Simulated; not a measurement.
# Calculated records

## CaO (Lime, Fm-3m): from the cell to its phonons

The structure is cubic, space group Fm-3m (No. 225). Conventional cell: a = 4.707 Å, b = 4.707 Å, c = 4.707 Å, α = 90.00°, β = 90.00°, γ = 90.00°. Ca has 6 O at 2.35 Å nearest. Nearest to O lie 6 Ca at 2.35 Å. Farther neighbours and most contacts between anions are not listed.

```
method                                                  : DFT LDA, scalar-relativistic, plane waves, PAW; PAW set soft_1
program                                                 : unnamed code
settings of one run                                     : cutoff 420 eV, 8×8×8 k-mesh, 4×4×4 q-mesh, fixed occupations, PAW set soft 1
cost                                                    : 4 runs, 40 s in all on 4 threads of Intel Xeon Platinum 8488C (Sapphire Rapids), shared host (the runs of this entry)
notes                                                   : The PAW files were made for PBE and serve the other functionals too. With the macroscopic field of the longitudinal modes the top of the zone-centre spectrum lies at 569 cm⁻¹, against 291 cm⁻¹ without it. These are harmonic frequencies at zero temperature: anharmonic shifts, linewidths and thermal expansion are left out.
space group after relaxation (within 0.01 Å)            : Fm-3m
volume per atom                                         : 13.0 Å³
gap on the k-mesh                                       : 3.45 eV
highest optical mode at the zone centre (no LO-TO term) : 291 cm⁻¹
top of the zone-centre spectrum with the field          : 569 cm⁻¹
lowest optical zone-centre mode                         : 291 cm⁻¹
mean high-frequency dielectric constant                 : 3.88
mean static dielectric constant                         : 14.9
largest Born charge (third of the trace)                : 2.37 e
lowest mode on the q mesh (acoustic modes at Γ apart)   : 137 cm⁻¹
highest frequency on the path or at a solved wavevector : 569 cm⁻¹
zero-point energy per atom                              : 56.0 meV
heat capacity at 300 K                                  : 20.8 J/(mol atoms K)
vibrational entropy at 300 K                            : 19.4 J/(mol atoms K)
Debye temperature (second moment)                       : 587 K
imaginary modes on the 4×4×4 q mesh                     : none
```

The structure is a minimum as far as tested: no mode is imaginary at the 8 irreducible wavevectors of the 4×4×4 mesh, and the softest away from the acoustic zeros lies at 137 cm⁻¹. Without the field, the optical modes at Γ form one degenerate level at 291 cm⁻¹.

[Logs are printed without paths, hosts, clocks, repeated set-up lines and the standing remarks that a program may print on its own settings, such as how far it seeks lower states.]

[Hosts, paths, dates, database ids (printed as entryN), source tags and the programs' standing remarks are cut or masked in the printed files.]
